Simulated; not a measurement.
## ZnO (P6_3mc): H_i (bond centre, by O), q = +1

Aim: the structure, spin and electronic states of H_i (bond centre, by O) in ZnO (P6_3mc) with charge +1. The model is a cell of 72 host atoms with 1 H put in.

Calculated with an electronic-structure code; plane-wave PAW DFT, r2SCAN and HSE06; relaxation and single points of a defect supercell at fixed charge in a uniform background.

This is a report of a sequence of runs, with most program output left out.

## Step 1: Starting point

The cell holds 73 atoms: 36 Zn, 36 O and 1 H. Cell: a = 9.705 Å, b = 9.705 Å, c = 10.424 Å, α = 90.0°, β = 90.0°, γ = 120.0°. It derives from ZnO (space group P6_3mc). Nearest the centre at fractional (0.500, 0.333, 0.470): H73 at 0.00 Å, O35 at 0.99 Å, Zn30 at 0.99 Å, Zn33 at 2.47 Å, O32 at 2.47 Å, O3 at 2.49 Å, Zn62 at 2.49 Å, O27 at 2.49 Å. The cell carries charge +1.

Coordinates:

Known beforehand: the electronic dielectric constant, (5.30, 5.30, 5.34), and the static one, (10.11, 10.11, 10.97), computed on the host (DFPT, PBEsol).

The cell's shortest repeat is 9.7 Å.

## Step 2: Relaxing the atoms, r2SCAN

Each atom starts 0.05 Å or so off its site in a random direction: a symmetric start keeps its symmetry, and would miss off-centre moves and Jahn–Teller distortions. Forces are taken at one point at (¼, ¼, ¼). The cell holds 1 electron fewer than the neutral one, with a uniform background that keeps it neutral on the whole.

Contents of qp1.relax/input.yaml:

```yaml
crystal:
  lattice:
    - [3.23489536, 0.0, 0.0]
    - [-1.61744768, 2.80150156, 0.0]
    - [0.0, 0.0, 5.21220825]
  atoms:
    - { symbol: Zn, position: [0.666667, 0.333333, 0.500418] }
    - { symbol: Zn, position: [0.333333, 0.666667, 0.000418] }
    - { symbol: O, position: [0.666667, 0.333333, 0.879892] }
    - { symbol: O, position: [0.333333, 0.666667, 0.379892] }
  supercell: [3, 3, 2]
  defects:
    - { interstitial: { symbol: H, position: [0.5, 0.333333, 0.470078] } }
total_charge: 1
basis:
  ecutwfc: 500
  xc_grid: 2
hamiltonian:
  xc: r2scan
  pseudopotentials: { kind: paw, paw: { folder: soft_1 } }
kpoints:
  mp_grid: { grid: [1, 1, 1], shift: [0.25, 0.25, 0.25] }
scf:
  occupations: { method: fixed }
  max_iter: 100
output:
  forces: true
  charged_corrections:
    epsilon: [5.3, 5.3, 5.34]
    static_epsilon: [10.11, 10.11, 10.97]
    defect_position: [0.5, 0.333333, 0.470078]
relax:
  f_tol: 0.02
  max_steps: 60
  random_displacement: { amplitude: 0.05, seed: 8942 }
checkpoint:
  write: "../qp1.relax.run"
  compress: false
  write_wavefunctions: true
  write_every: 100000
```

Run with:

```
> dft run input.yaml --threads 32 --pin off --max-ram 84787MiB --backend cuda --events-out ev --progress --plain --runs-dir out --max-vram 78GiB
```

Wall time 14 s (1 × NVIDIA GB200 with 32 threads of Arm Neoverse V2, shared host); peak memory 1.7 GiB.

Relaxation path:

```csv
step,energy less that of the first step (eV),largest force component (eV/Å)
1,0.0000,27.6547
2,-4.3670,12.9743
3,-6.3258,7.6641
4,-7.6264,1.9002
5,-7.8645,0.7337
6,-7.9088,0.3134
7,-7.9328,0.2760
8,-7.9356,0.4998
9,-7.9440,0.0893
10,-7.9462,0.1265
11,-7.9472,0.0650
12,-7.9474,0.0168
13,-7.9474,0.0168
```

The atoms that moved most (Å, from the sites as typed, ahead of the random displacement, the mean shift of all atoms taken out):

```csv
atom,dx,dy,dz,length
Zn30,0.007,-0.645,0.320,0.720
H73,-0.067,0.149,-0.419,0.449
Zn33,0.005,0.101,-0.246,0.266
O35,-0.014,0.179,-0.137,0.226
O32,0.003,-0.044,0.121,0.129
Zn29,0.070,-0.024,0.093,0.119
Zn5,-0.060,-0.025,0.094,0.114
Zn38,-0.086,0.041,0.028,0.099
```

The largest force component ends at 0.0168 eV/Å, within the tolerance of 0.02 eV/Å. The energy fell by 7.95 eV, counted from the randomly displaced start.

Neighbours of H73 at the end:

```csv
atom,distance (Å)
O35,0.966
Zn30,2.024
Zn33,2.298
Zn38,2.521
O3,2.561
Zn62,2.583
O27,2.654
O28,2.680
```

## Step 3: Levels and charges at this geometry

The relaxed structure is kept and the sampling changed to a 2×2×2 shifted mesh. This run also reports how far each state near the gap is spread.

The sampling is now a 2×2×2 shifted mesh.

Contents of qp1.semi/input.yaml:

```yaml
crystal:
  checkpoint: "../qp1.relax.run"
  host: checkpoint
total_charge: 1
basis:
  ecutwfc: 500
  xc_grid: 2
hamiltonian:
  xc: r2scan
  pseudopotentials: { kind: paw, paw: { folder: soft_1 } }
kpoints:
  mp_grid: { grid: [2, 2, 2], shift: [0.5, 0.5, 0.5] }
scf:
  occupations: { method: fixed }
  max_iter: 100
output:
  forces: true
  charged_corrections:
    epsilon: [5.3, 5.3, 5.34]
    static_epsilon: [10.11, 10.11, 10.97]
    defect_position: [0.5, 0.333333, 0.470078]
  eigenvalues: true
  eigenstates: { localisation: true }
checkpoint:
  read: "../qp1.relax.run"
  write: "../qp1.semi.run"
  compress: false
  write_wavefunctions: false
  write_every: 100000
```

It took 3.9 s on 1 × NVIDIA GB200 with 32 threads; peak memory 1.6 GiB.

Under r2SCAN at a 2×2×2 shifted mesh the largest force component on this structure is 0.06 eV/Å.

States next to the filling edge at the first k-point, on the run's own zero (eigenstates.tsv). The participation number counts the atoms that a state is spread over, of 73; bands count from 0.

```csv
spin,band,energy (eV),occupation,participation,largest share on,share
both,318,6.473,2.00,52.0,O12,0.04
both,319,6.537,2.00,48.3,O43,0.03
both,320,6.546,2.00,52.0,O15,0.04
both,321,6.554,2.00,54.9,O31,0.04
both,322,6.680,2.00,57.9,O51,0.03
both,323,6.763,2.00,54.0,O23,0.03
both,324,9.513,0.00,70.4,Zn30,0.03
both,325,10.317,0.00,53.1,Zn30,0.05
both,326,10.449,0.00,59.7,Zn45,0.03
both,327,10.671,0.00,69.3,O28,0.02
both,328,11.274,0.00,55.9,Zn30,0.03
```

Under r2SCAN at the first k-point of a 2×2×2 shifted mesh, the highest filled state is spread over 54 of 73 atoms, and the lowest empty one, 2.75 eV above it, is spread over 70 of 73 atoms.

## Step 4: Geometry, HSE06

A change of functional changes the forces, most of all where a carrier localises, so the structure is relaxed again under HSE06.

The sampling is now one point at (¼, ¼, ¼).

Contents of qp1.hrelax/input.yaml:

```yaml
crystal:
  checkpoint: "../qp1.relax.run"
  host: checkpoint
total_charge: 1
basis:
  ecutwfc: 420
  xc_grid: 2
hamiltonian:
  xc: hse06
  pseudopotentials: { kind: paw, paw: { folder: soft_1 } }
kpoints:
  mp_grid: { grid: [1, 1, 1], shift: [0.25, 0.25, 0.25] }
scf:
  occupations: { method: fixed }
  max_iter: 100
output:
  forces: true
  charged_corrections:
    epsilon: [5.3, 5.3, 5.34]
    static_epsilon: [10.11, 10.11, 10.97]
    defect_position: [0.5, 0.333333, 0.470078]
relax:
  f_tol: 0.03
  max_steps: 40
  escape_saddle: false
checkpoint:
  write: "../qp1.hrelax.run"
  compress: false
  write_wavefunctions: true
  write_every: 100000
```

Run time: 14 s. Hardware: 1 × NVIDIA GB200 with 32 threads; peak memory 2.4 GiB.

Relaxation path:

```csv
step,energy less that of the first step (eV),largest force component (eV/Å)
1,0.0000,0.3438
2,-0.0021,0.0967
3,-0.0028,0.0270
```

The atoms that moved most (Å):

```csv
atom,dx,dy,dz,length
H73,-0.003,0.001,-0.022,0.023
O35,0.000,-0.006,-0.002,0.006
```

The largest force component ends at 0.0270 eV/Å, within the tolerance of 0.03 eV/Å. The energy fell by 0.00 eV.

Neighbours of H73 at the end:

```csv
atom,distance (Å)
O35,0.959
Zn30,2.035
Zn33,2.278
Zn38,2.522
O3,2.558
Zn62,2.588
O27,2.657
O28,2.660
```

## Step 5: Levels and charges at this geometry

This run also reports how far each state near the gap is spread.

Contents of qp1.hyb/input.yaml:

```yaml
crystal:
  checkpoint: "../qp1.hrelax.run"
  host: checkpoint
total_charge: 1
basis:
  ecutwfc: 420
  xc_grid: 2
hamiltonian:
  xc: hse06
  pseudopotentials: { kind: paw, paw: { folder: soft_1 } }
kpoints:
  mp_grid: { grid: [1, 1, 1], shift: [0.25, 0.25, 0.25] }
scf:
  occupations: { method: fixed }
  max_iter: 100
output:
  forces: true
  charged_corrections:
    epsilon: [5.3, 5.3, 5.34]
    static_epsilon: [10.11, 10.11, 10.97]
    defect_position: [0.5, 0.333333, 0.470078]
  eigenvalues: true
  eigenstates: { localisation: true }
checkpoint:
  read: "../qp1.hrelax.run"
  write: "../qp1.hyb.run"
  compress: false
  write_wavefunctions: false
  write_every: 100000
```

Elapsed: 8.8 s, on 1 × NVIDIA GB200 with 32 threads; peak memory 2.4 GiB.

Under HSE06 at one point at (¼, ¼, ¼), the highest filled state is spread over 49 of 73 atoms, and the lowest empty one, 4.05 eV above it, is spread over 70 of 73 atoms.

## Step 6: What came out

```json
{
  "charge": "+1",
  "total moment": "none, the run has no spin polarisation",
  "energy gained in the first finished relaxation of this state as set up": "7.95 eV, from the start as set up",
  "largest displacement from the places given at the start (HSE06)": "0.72 Å, counted against the far atoms",
  "neighbours of H73 (HSE06)": "O 0.96, Zn 2.03, Zn 2.28, Zn 2.52, O 2.56, Zn 2.59 Å",
  "highest filled state at the first k-point (r2SCAN, 2×2×2 shifted mesh)": "spread over 54 of 73 atoms",
  "lowest empty state at the first k-point (r2SCAN, 2×2×2 shifted mesh)": "2.75 eV above it, spread over 70 of 73 atoms",
  "highest filled state at the first k-point (HSE06, one point at (¼, ¼, ¼))": "spread over 49 of 73 atoms",
  "lowest empty state at the first k-point (HSE06, one point at (¼, ¼, ¼))": "4.05 eV above it, spread over 70 of 73 atoms"
}
```

What this shows: At charge +1 the cell relaxes by 7.95 eV from its start (a figure that depends in part on that start) in its first finished relaxation; after the last one (HSE06) atoms stand up to 0.72 Å from the places given at the start; at the first k-point (r2SCAN, 2×2×2 shifted mesh) the highest filled state is spread over 54 of 73 atoms and the lowest empty one lies 2.75 eV above it. The energy fell by 7.947 eV from the randomly displaced start; against the sites as typed, Zn30 ends farthest off, by 0.72 Å, once the mean shift is taken out. Under HSE06, first to last step the energy falls by 0.003 eV; the largest move, 0.023 Å, is that of H73. What this leaves open (HSE06 results): one k-point off the zone centre stands for the whole zone.

[Logs are printed without paths, hosts, clocks, repeated set-up lines and the standing remarks that a program may print on its own settings, such as how far it seeks lower states.]

[Hosts, paths, dates, database ids (printed as entryN), source tags and the programs' standing remarks are cut or masked in the printed files.]

[A defect's name tells the site on which it was built; relaxed atoms can leave that site.]

[For some hosts the program warned that the k-mesh of the response run may be too coarse for force constants and the static dielectric constant; such warnings are not shown here.]
